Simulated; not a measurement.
## NiPt3: parallel and opposed starts

Does NiPt3 prefer parallel or opposed moments?

Main program and level: unnamed code; PBE; plane-wave spin-polarised DFT, collinear, default PAW files, self-consistent single point.

## Step 1: Starting point

The structure is cubic, space group Pm-3m (No. 221). The conventional cell has a = 3.855 Å, b = 3.855 Å, c = 3.855 Å, α = 90.00°, β = 90.00°, γ = 90.00°. Nearest to Ni lie 12 Pt at 2.73 Å. Nearest to Pt lie 4 Ni at 2.73 Å and 8 Pt at 2.73 Å. Farther neighbours are not listed.

## Step 2: Order 1, typed as ferro +

The first start has every moment pointing the same way.

input.yaml reads:

```yaml
crystal:
  lattice:
    - [3.8550366, 0.0, 0.0]
    - [0.0, 3.8550366, 0.0]
    - [0.0, 0.0, 3.8550366]
  atoms:
    - { symbol: Ni, position: [0.0, 0.0, 0.0], spin: 1.0 }
    - { symbol: Pt, position: [0.0, 0.5, 0.5] }
    - { symbol: Pt, position: [0.5, 0.0, 0.5] }
    - { symbol: Pt, position: [0.5, 0.5, 0.0] }
magnetization:
  spin_polarized: true
kpoints:
  mp_grid: { grid: [10, 10, 10] }
hamiltonian:
  xc: pbe
scf:
  occupations: { method: fermi_dirac, width: 0.1 }
  lower_state_search: "off"
checkpoint:
  write: ground.run
  compress: false
  write_wavefunctions: false
  write_every: 100000
```

Launch:

```
> dft run input.yaml --threads 2 --pin off --max-ram 5120MiB --backend cpu --events-out ev --progress --plain --runs-dir out
```

Numbers of over 12 decimals in the logs are rounded to 6 here.

The log of the run:

```text
Engine: dft, aarch64-unknown-linux-gnu
Pseudopotentials: kind: paw
Pseudopotential: Ni, paw, valence charge 18, recommended cutoff 420 eV (normal), Ni.paw
Pseudopotential: Pt, paw, valence charge 18, recommended cutoff 420 eV (normal), Pt.paw
Functional definition: PBE
  parameter kappa = 0.804
  parameter beta = 0.066725
  exchange = pbe_x(kappa = kappa, mu = beta*pi^2/3)
  correlation = pbe_c(beta = beta)
Crystal: 4 atoms, lattice volume = 57.291 Å³
Basis set: ecut = 420 eV, 1141 PW (Γ)
Bands: 44, of which v1, the nominal top of the filled ones, is band 36 counted from 1 (35 counted from 0)
Symmetry: 48 space group operations
Space group: Pm-3m (ITA 221), of the structure as read, at distance tolerance 3.9e-5 Å
Magnetic group: BNS 221.92 (UNI 1594), of the structure as read, at distance tolerance 3.9e-5 Å
k-points: 56 of 1000
Non-local potential: Ni, projectors of the file, l = 0: 3, l = 1: 2, l = 2: 3, l = 3: 1
Non-local potential: Pt, projectors of the file, l = 0: 3, l = 1: 2, l = 2: 2, l = 3: 1
PAW form: soft (Blöchl's): semilocal exchange-correlation on the pseudo side does not see the compensation charge
PAW one-centre angular grid: Ni, 590 points (default); XC on 64 Gauss nodes
PAW one-centre angular grid: Pt, 590 points (default); XC on 64 Gauss nodes
Initial density: superposition of atomic densities (chi_scale 0.1, normalization cell)
Starting moments: Σ|m| = 1 μB on 1 of 4 sites
Initial wavefunctions: pseudopotential atomic-orbital guess
Functional: x = pbe(κ = 0.804, μ = 0.219515), c = pbe(β = 0.066725)
SCF iter   1: F=—  HF=-43414.127410 eV  |F-HF|=—  |Δ(HF+E_count)|=         —  Δρ=1.70e-1 (↑8.05e-2 ↓1.70e-1)  dr2=3.69e1  dr2_m=1.52e0  M=0.100 μB ∫|m|=0.126 μB  β_m=0.30  ethr=3.10e-3  ⟨swp⟩=5.6  Hψ=15715  notcnv=0  defer=41
preconditioner: auto → Kerker (q_TF=auto, 2.834 Å⁻¹)  [metal: Δε(μ)=0.009 eV  Ē_g=9.132 eV  σ=0.100 eV  W_gap=0.02  n_scr=26 (ndim 8)  ℏωp=31.0 eV  f_vac=0.000  D(μ)=3.40/eV (n_scr^D=32)]
spin=Collinear: Kerker preconditioning applied to the charge; magnetization (m = ρ↑ − ρ↓) channel mixes plain (no charge-response kernel on spin).
SCF iter   2: F=—  HF=-43410.412947 eV  |F-HF|=—  |Δ(HF+E_count)|=    3.71e0  Δρ=7.65e-2 (↑6.04e-2 ↓7.65e-2)  dr2=5.77e0  dr2_m=4.82e-2  M=1.042 μB ∫|m|=1.060 μB  β_m=1.00  ethr=3.10e-3  ⟨swp⟩=3.0  Hψ=11195  notcnv=0  defer=140
SCF iter   3: F=—  HF=-43409.852138 eV  |F-HF|=—  |Δ(HF+E_count)|=   5.61e-1  Δρ=8.07e-2 (↑3.19e-2 ↓8.07e-2)  dr2=7.67e0  dr2_m=6.28e-1  M=0.360 μB ∫|m|=0.433 μB  β_m=0.30  ethr=3.10e-3  ⟨swp⟩=2.2  Hψ=10440  notcnv=0  defer=112
SCF iter   4: F=—  HF=-43409.626912 eV  |F-HF|=—  |Δ(HF+E_count)|=   2.25e-1  Δρ=1.16e-1 (↑5.84e-2 ↓1.16e-1)  dr2=1.49e1  dr2_m=5.06e-1  M=1.421 μB ∫|m|=1.453 μB  β_m=1.00  ethr=3.10e-3  ⟨swp⟩=2.5  Hψ=8141  notcnv=0  defer=124
SCF iter   5: F=—  HF=-43409.093205 eV  |F-HF|=—  |Δ(HF+E_count)|=   5.34e-1  Δρ=7.18e-2 (↑1.64e-2 ↓7.18e-2)  dr2=2.26e0  dr2_m=9.17e-1  M=0.655 μB ∫|m|=0.732 μB  β_m=0.30  ethr=3.10e-3  ⟨swp⟩=2.0  Hψ=7469  notcnv=0  defer=116
SCF iter   6: F=—  HF=-43409.048036 eV  |F-HF|=—  |Δ(HF+E_count)|=   4.52e-2  Δρ=1.37e-2 (↑1.37e-2 ↓1.32e-2)  dr2=2.50e-3  dr2_m=9.37e-2  M=0.983 μB ∫|m|=1.046 μB  β_m=1.00  ethr=3.10e-3  ⟨swp⟩=1.9  Hψ=6069  notcnv=0  defer=126
SCF iter   7: F=—  HF=-43409.111604 eV  |F-HF|=—  |Δ(HF+E_count)|=   6.36e-2  Δρ=6.66e-3 (↑1.28e-3 ↓6.66e-3)  dr2=3.13e-2  dr2_m=4.63e-3  M=0.932 μB ∫|m|=1.005 μB  β_m=0.30  ethr=3.48e-6  ⟨swp⟩=2.0  Hψ=9053  notcnv=0  defer=130
SCF iter   8: F=—  HF=-43409.114034 eV  |F-HF|=—  |Δ(HF+E_count)|=   2.43e-3  Δρ=4.28e-3 (↑8.81e-4 ↓4.28e-3)  dr2=1.57e-2  dr2_m=1.72e-3  M=0.941 μB ∫|m|=1.014 μB  β_m=1.00  ethr=3.48e-6  ⟨swp⟩=2.0  Hψ=8892  notcnv=0  defer=130
SCF iter   9: F=—  HF=-43409.115442 eV  |F-HF|=—  |Δ(HF+E_count)|=   1.41e-3  Δρ=3.20e-3 (↑2.78e-3 ↓3.20e-3)  dr2=2.02e-2  dr2_m=2.71e-5  M=0.938 μB ∫|m|=1.014 μB  β_m=0.30  ethr=3.48e-6  ⟨swp⟩=2.0  Hψ=5370  notcnv=0  defer=130
SCF iter  10: F=—  HF=-43409.114828 eV  |F-HF|=—  |Δ(HF+E_count)|=   6.14e-4  Δρ=2.91e-3 (↑1.13e-3 ↓2.91e-3)  dr2=1.85e-3  dr2_m=2.08e-3  M=0.982 μB ∫|m|=1.056 μB  β_m=1.00  ethr=3.48e-6  ⟨swp⟩=2.0  Hψ=5428  notcnv=0  defer=130
[...]
spin-set hold released at iteration 12 (site moments contracting): the magnetisation degrees of freedom join the quasi-Newton model from the next iteration; the mixer history was flushed
[...]
SCF iter  16: F=—  HF=-43409.115372 eV  |F-HF|=—  |Δ(HF+E_count)|=   1.29e-4  Δρ=3.56e-4 (↑3.56e-4 ↓1.54e-4)  dr2=6.83e-5  dr2_m=1.89e-5  M=1.016 μB ∫|m|=1.095 μB  β_m=0.16  ethr=1.11e-7  ⟨swp⟩=2.0  Hψ=8626  notcnv=0  defer=130
SCF iter  17: F=—  HF=-43409.115507 eV  |F-HF|=—  |Δ(HF+E_count)|=   1.36e-4  Δρ=2.21e-4 (↑2.21e-4 ↓1.06e-4)  dr2=1.03e-5  dr2_m=1.21e-5  M=1.029 μB ∫|m|=1.110 μB  β_m=0.41  ethr=9.49e-8  ⟨swp⟩=2.0  Hψ=5913  notcnv=0  defer=130
SCF iter  18: F=—  HF=-43409.115631 eV  |F-HF|=—  |Δ(HF+E_count)|=   1.24e-4  Δρ=3.80e-5 (↑3.80e-5 ↓2.30e-5)  dr2=1.92e-6  dr2_m=1.37e-7  M=1.056 μB ∫|m|=1.141 μB  β_m=0.61  ethr=1.43e-8  ⟨swp⟩=2.2  Hψ=8979  notcnv=0  defer=130
SCF iter  19: F=—  HF=-43409.115632 eV  |F-HF|=—  |Δ(HF+E_count)|=   2.76e-7  Δρ=4.31e-5 (↑2.07e-5 ↓4.31e-5)  dr2=2.01e-6  dr2_m=1.50e-7  M=1.055 μB ∫|m|=1.140 μB  β_m=0.70  ethr=2.67e-9  ⟨swp⟩=1.5  Hψ=5367  notcnv=0  defer=130
SCF iter  20: F=—  HF=-43409.115632 eV  |F-HF|=—  |Δ(HF+E_count)|=   2.72e-8  Δρ=1.47e-5 (↑7.40e-6 ↓1.47e-5)  dr2=2.40e-7  dr2_m=1.84e-8  M=1.055 μB ∫|m|=1.140 μB  β_m=0.85  ethr=2.67e-9  ⟨swp⟩=1.0  Hψ=4797  notcnv=0  defer=130
iter 21 did not close the SCF: its close was put off for a magnetic moment that had not settled (scf_convergence_deferred on its scf_iter line)
SCF iter  21: F=-43409.115631 eV  HF=-43409.115632 eV  |F-HF|=3.50e-8  |Δ(HF+E_count)|=   4.22e-9  Δρ=7.33e-6 (↑1.86e-6 ↓7.33e-6)  dr2=4.21e-8  dr2_m=4.11e-9  M=1.055 μB ∫|m|=1.140 μB  β_m=0.92  ethr=1.39e-10  ⟨swp⟩=2.0  Hψ=9406  notcnv=0
iter 22 did not close the SCF: its close was put off for a magnetic moment that had not settled (scf_convergence_deferred on its scf_iter line)
SCF iter  22: F=-43409.115631 eV  HF=-43409.115632 eV  |F-HF|=5.16e-8  |Δ(HF+E_count)|=   1.34e-9  Δρ=8.18e-6 (↑2.41e-6 ↓8.18e-6)  dr2=5.43e-8  dr2_m=4.66e-9  M=1.055 μB ∫|m|=1.140 μB  β_m=0.96  ethr=5.84e-11  ⟨swp⟩=1.0  Hψ=10175  notcnv=0
SCF iter  23: F=-43409.115632 eV  HF=-43409.115632 eV  |F-HF|=3.83e-9  |Δ(HF+E_count)|=   2.36e-9  Δρ=1.84e-6 (↑1.01e-6 ↓1.84e-6)  dr2=4.37e-9  dr2_m=1.41e-10  M=1.055 μB ∫|m|=1.140 μB  ethr=5.84e-11  ⟨swp⟩=1.0  Hψ=10176  notcnv=0
SCF 1 converged in 23 iterations: F = -43409.115632 eV  dr2 = 4.37e-9
  greatest PAW one-centre occupation: 1.001 electrons in one spin orbital (limit 2), on the Ni atom at site 0 (counted from 0), in its partial waves of l = 1
SCF converged after 23 iterations
Magnetization: 1.0552 μB (36.5276 up, 35.4724 down)
Absolute magnetization: 1.1400 μB (∫|ρ↑−ρ↓|, with the PAW one-centre terms)
Spin contamination: 0.0426 ħ² per cell (⟨S²⟩ above its minimum at these occupations)
Per-site moments (μB) at R_I (Å): [(0.665750, 1.124443), (0.142131, 1.124443), (0.142131, 1.124443), (0.142131, 1.124443)]
Free energy (F): -43409.115632 eV
Harris-Foulkes:  -43409.115632 eV  (|F-HF|=3.83e-9)
Internal energy: -43408.908446 eV  (E = F + TS)
E sigma→0 (E₀):  -43409.012039 eV
Entropy (-TS):   -0.207185 eV (-51.796 meV/atom)
Fermi energy:    21.846767 eV
--- Per-component energies (eV) ---
  E_band       = -684.147803
  E_kinetic    = 2195.287024
  E_local      = -8057.062915  (includes V_loc(G=0)·N_el)
  E_nonlocal   = 1238.654110
  E_hartree    = 3177.095305
  E_xc         = -870.377587
  E_vxc        = -1018.201041  (∫ρ·V_xc dr)
  E_paw        = -29995.020244  (= ΣΔE_a)
  E_vpaw       = -1397.019846  (= ΣTr[D̂ρ^β])
  E_aug_tail   = 0.001084  (compensation charges beyond the density's cutoff)
  E_ewald      = -11097.485224
  E_smearing   = -0.207185  (= −TS)
  E_closure    = 0.000000  (closes the sum)
  Σ components = -43409.115632   (vs F -43409.115632, Δ=0.00e0)
```

Run time: 16 s. Hardware: 2 threads of Arm Neoverse V1, shared host; peak memory 0.45 GiB.

Site moment by atom:

```
atom  site moment (μB)
 Ni1             0.666
 Pt2             0.142
 Pt3             0.142
 Pt4             0.142
```

The run ends ferromagnetic, with moments up to 0.666 μB.

## Step 3: Run 2 (antiferro q=(1/2,1/2,1/2) +−)

Wavevectors q are in fractions of the reciprocal vectors of the first cell as typed.

Opposed moments come next; the k mesh has the same density, so that energies compare.

This order needs a doubled cell of 8 atoms.

input.yaml, the sections that differ from step 2:

```yaml
crystal:
  lattice:
    - [7.7100732, 0.0, 0.0]
    - [3.8550366, 3.8550366, 0.0]
    - [3.8550366, 0.0, 3.8550366]
  atoms:
    - { symbol: Ni, position: [0.0, 0.0, 0.0], spin: 1.0 }
    - { symbol: Ni, position: [0.5, 0.0, 0.0], spin: -1.0 }
    - { symbol: Pt, position: [0.5, 0.5, 0.5] }
    - { symbol: Pt, position: [0.0, 0.5, 0.5] }
    - { symbol: Pt, position: [0.0, 0.0, 0.5] }
    - { symbol: Pt, position: [0.5, 0.0, 0.5] }
    - { symbol: Pt, position: [0.0, 0.5, 0.0] }
    - { symbol: Pt, position: [0.5, 0.5, 0.0] }
kpoints:
  mp_grid: { grid: [5, 10, 10] }
# magnetization, hamiltonian, scf, checkpoint: as in step 2
```

The log of the run:

```text
[...]
Crystal: 8 atoms, lattice volume = 114.582 Å³
Basis set: ecut = 420 eV, 2229 PW (Γ)
Bands: 88, of which v1, the nominal top of the filled ones, is band 72 counted from 1 (71 counted from 0)
[... 1 set-up line as in the run before ...]
[...]
k-points: 28 of 500
[...]
Starting moments: Σ|m| = 2 μB on 2 of 8 sites
Starting magnetic order: antiferromagnet; a translation exchanges its spin sublattices: spin-degenerate at every k-point
[...]
SCF iter   1: F=—  HF=-86828.255126 eV  |F-HF|=—  |Δ(HF+E_count)|=         —  Δρ=1.33e-1 (↑1.33e-1 ↓1.33e-1)  dr2=7.38e1  dr2_m=3.05e0  M=0.000 μB ∫|m|=0.224 μB  β_m=0.30  ethr=3.10e-3  ⟨swp⟩=4.8  Hψ=7467  notcnv=0  defer=79
[...]
SCF iter  22: F=-86818.226876 eV  HF=-86818.226876 eV  |F-HF|=2.66e-8  |Δ(HF+E_count)|=   9.69e-9  Δρ=3.07e-6 (↑3.07e-6 ↓3.07e-6)  dr2=3.12e-8  dr2_m=1.33e-9  M=0.000 μB ∫|m|=1.901 μB  ethr=6.94e-11  ⟨swp⟩=2.1  Hψ=4613  notcnv=0
SCF 1 converged in 22 iterations: F = -86818.226876 eV  dr2 = 3.12e-8
[...]
SCF converged after 22 iterations
Magnetization: 0.0000 μB (72.0000 up, 72.0000 down)
Absolute magnetization: 1.8942 μB (∫|ρ↑−ρ↓|, with the PAW one-centre terms)
[...]
Per-site moments (μB) at R_I (Å): [(0.756765, 1.124443), (-0.756765, 1.124443), (-6.719660599299854e-17, 1.124443), (5.819300310570995e-17, 1.124443), (-3.3066708388649364e-19, 1.124443), (1.9919151022089445e-17, 1.124443), (-1.8446903888253617e-16, 1.124443), (1.894176171186326e-16, 1.124443)]
Free energy (F): -86818.226876 eV
[...]
Internal energy: -86817.822465 eV  (E = F + TS)
E sigma→0 (E₀):  -86818.024671 eV
Entropy (-TS):   -0.404411 eV (-50.551 meV/atom)
Fermi energy:    21.839862 eV
[...]
```

The job ended after 16 s (2 threads; peak memory 0.67 GiB; 31 s of CPU time).

Site moment by atom:

```
atom  site moment (μB)
 Ni1             0.757
 Ni2            -0.757
 Pt3             0.000
 Pt4             0.000
 Pt5             0.000
 Pt6             0.000
 Pt7             0.000
 Pt8             0.000
```

The run ends antiferromagnetic, with moments up to 0.757 μB, 0.548 meV an atom above the first run in free energy.

## Step 4: Start 3: antiferro q=(0,0,1/2) +−

A self-consistent run from these starting moments shows which magnetic state they lead to.

This order needs a doubled cell of 8 atoms.

This run holds the same structure in another cell (a 7.710 → 3.855 Å, b 5.452 → 3.855 Å, c 5.452 → 7.710 Å, α 60.0 → 90.0°, β 45.0 → 90.0°, γ 45.0 → 90.0°).

input.yaml, the sections that differ from step 3:

```yaml
crystal:
  lattice:
    - [3.8550366, 0.0, 0.0]
    - [0.0, 3.8550366, 0.0]
    - [0.0, 0.0, 7.7100732]
  atoms:
    - { symbol: Ni, position: [0.0, 0.0, 0.0], spin: 1.0 }
    - { symbol: Ni, position: [0.0, 0.0, 0.5], spin: -1.0 }
    - { symbol: Pt, position: [0.0, 0.5, 0.25] }
    - { symbol: Pt, position: [0.0, 0.5, 0.75] }
    - { symbol: Pt, position: [0.5, 0.0, 0.25] }
    - { symbol: Pt, position: [0.5, 0.0, 0.75] }
    - { symbol: Pt, position: [0.5, 0.5, 0.0] }
    - { symbol: Pt, position: [0.5, 0.5, 0.5] }
kpoints:
  mp_grid: { grid: [10, 10, 5] }
# magnetization, hamiltonian, scf, checkpoint: as in step 3
```

The log of the run:

```text
[...]
Crystal: 8 atoms, lattice volume = 114.582 Å³
Basis set: ecut = 420 eV, 2281 PW (Γ)
Bands: 88, of which v1, the nominal top of the filled ones, is band 72 counted from 1 (71 counted from 0)
Symmetry: 16 space group operations
[...]
k-points: 63 of 500
[...]
Starting moments: Σ|m| = 2 μB on 2 of 8 sites
[...]
Free energy (F): -86818.196460 eV
[...]
Internal energy: -86817.739042 eV  (E = F + TS)
E sigma→0 (E₀):  -86817.967751 eV
Entropy (-TS):   -0.457418 eV (-57.177 meV/atom)
Fermi energy:    21.823321 eV
[...]
[key lines of the parts left out:]
SCF converged after 22 iterations
Magnetization: 0.0000 μB (72.0000 up, 72.0000 down)
```

Elapsed: 37 s, on 2 threads; peak memory 0.92 GiB.

Site moment by atom:

```
atom  site moment (μB)
 Ni1             0.416
 Ni2            -0.416
 Pt3             0.000
 Pt4             0.000
 Pt5             0.000
 Pt6             0.000
 Pt7             0.041
 Pt8            -0.041
```

The run ends antiferromagnetic, with moments up to 0.416 μB, 4.35 meV an atom above the first run in free energy.

## Step 5: Run 4 (antiferro q=(0,1/2,1/2) +−)

The density is converged from the given moments; the state reached depends on that start.

This order needs a doubled cell of 8 atoms.

This run holds the same structure in another cell (b 3.855 → 7.710 Å, c 7.710 → 5.452 Å, α 90.0 → 45.0°).

input.yaml, the sections that differ from step 4:

```yaml
crystal:
  lattice:
    - [3.8550366, 0.0, 0.0]
    - [0.0, 7.7100732, 0.0]
    - [0.0, 3.8550366, 3.8550366]
  atoms:
    - { symbol: Ni, position: [0.0, 0.0, 0.0], spin: 1.0 }
    - { symbol: Ni, position: [0.0, 0.5, 0.0], spin: -1.0 }
    - { symbol: Pt, position: [0.0, 0.0, 0.5] }
    - { symbol: Pt, position: [0.0, 0.5, 0.5] }
    - { symbol: Pt, position: [0.5, 0.75, 0.5] }
    - { symbol: Pt, position: [0.5, 0.25, 0.5] }
    - { symbol: Pt, position: [0.5, 0.25, 0.0] }
    - { symbol: Pt, position: [0.5, 0.75, 0.0] }
kpoints:
  mp_grid: { grid: [10, 5, 10] }
# magnetization, hamiltonian, scf, checkpoint: as in step 4
```

The log of the run:

```text
[...]
Crystal: 8 atoms, lattice volume = 114.582 Å³
Basis set: ecut = 420 eV, 2233 PW (Γ)
Bands: 88, of which v1, the nominal top of the filled ones, is band 72 counted from 1 (71 counted from 0)
[... 1 set-up line as in the run before ...]
[...]
k-points: 72 of 500
[...]
Starting moments: Σ|m| = 2 μB on 2 of 8 sites
[...]
Free energy (F): -86818.192964 eV
[...]
Internal energy: -86817.721661 eV  (E = F + TS)
E sigma→0 (E₀):  -86817.957313 eV
Entropy (-TS):   -0.471303 eV (-58.913 meV/atom)
Fermi energy:    21.817097 eV
[...]
[key lines of the parts left out:]
SCF converged after 24 iterations
Magnetization: 0.0000 μB (72.0000 up, 72.0000 down)
```

Elapsed: 59 s, on 2 threads; peak memory 1 GiB; 1.9 min of CPU time.

The run ends antiferromagnetic, with moments up to 0.242 μB, 4.79 meV an atom above the first run in free energy.

## Step 6: Energies of the orders

Lowest of the starts tried; no proof of the ground state. Ranking, by row:

```
                 typed order        final state  order kept  energy over the lowest (meV an atom)  energy (meV a magnetic atom)  largest moment (μB)  net moment (μB a cell)  atoms
                     ferro +      ferromagnetic         yes                                     0                             0                0.666                   1.055      4
antiferro q=(1/2,1/2,1/2) +-  antiferromagnetic         yes                                 0.548                         2.193                0.757                       0      8
    antiferro q=(0,0,1/2) +-  antiferromagnetic         yes                                  4.35                          17.4                0.416                       0      8
  antiferro q=(0,1/2,1/2) +-  antiferromagnetic         yes                                 4.787                         19.15                0.242                       0      8
```

## Step 7: Do the couplings give these energies?

Couplings from a run on the lowest state (constrained moments), the nearest shells, then any above a tenth of the largest J:

```
 pair  distance (Å)  mean J (meV)  range within the shell (meV)
Ni–Ni          3.86        0.0292                             0
Ni–Ni          5.45          1.16                             0
Ni–Ni          6.68       -0.0752                             0
Ni–Ni          7.71       -0.0443                             0
Ni–Ni          8.62        0.0910                             0
Ni–Ni          9.44        0.0715                             0
```

With E = −Σ J e·e over ordered pairs, summed pair by pair out to 10.90 Å, the orders cost (meV a magnetic atom):

```
                 typed order  self-consistent  from the couplings
                     ferro +              0.0                 0.0
antiferro q=(1/2,1/2,1/2) +-              2.2                 3.5
    antiferro q=(0,0,1/2) +-             17.4                21.2
  antiferro q=(0,1/2,1/2) +-             19.1                24.0
```

## Step 8: Outcome

| Item | Value |
| --- | --- |
| lowest state found | ferromagnetic (typed ferro +) |
| largest site moment in that state | 0.666 μB |
| net moment a cell in that state | 1.06 μB |
| next state | antiferromagnetic, 2.19 meV a magnetic atom higher |

**Reading.** Of the runs that finished, the ferromagnetic state from the start «ferro +» lies lowest, with moments up to 0.666 μB, 2.2 meV a magnetic atom below the next, an antiferromagnetic state. The couplings rank the orders as the self-consistent runs do; the largest miss is 4.83 meV, on an order at 19.1 meV. The smearing matters: by the energies extrapolated to zero width, «antiferro q=(1/2,1/2,1/2) +−» would come first. These are free energies at a smearing of 0.1 eV; extrapolated to zero width the step to the next state is -0.296 meV a magnetic atom.

What this leaves open: Only free energies at a smearing of 0.1 eV are compared; with states at the Fermi level the differences shift at zero width. Only 4 distinct collinear end states were compared; further patterns, canted and longer-period orders are not in the ranking. The cell is a computed entry of a database, at its computed volume; whether it is the phase that this substance takes at low temperature was not checked, so the results belong to this structure alone. The program's own search for lower states was off in the run that this rests on.

[Logs and program files are shortened in this print: banners, set-up blocks, solver, clock and traceback lines can be left out without a mark of their own.]

[Logs are printed without paths, hosts, clocks, repeated set-up lines and the standing remarks that a program may print on its own settings, such as how far it seeks lower states.]

[Hosts, paths, dates, database ids (printed as entryN), source tags and the programs' standing remarks are cut or masked in the printed files.]

[Where a cell is said to come from a database of computed structures, the database is the Materials Project.]
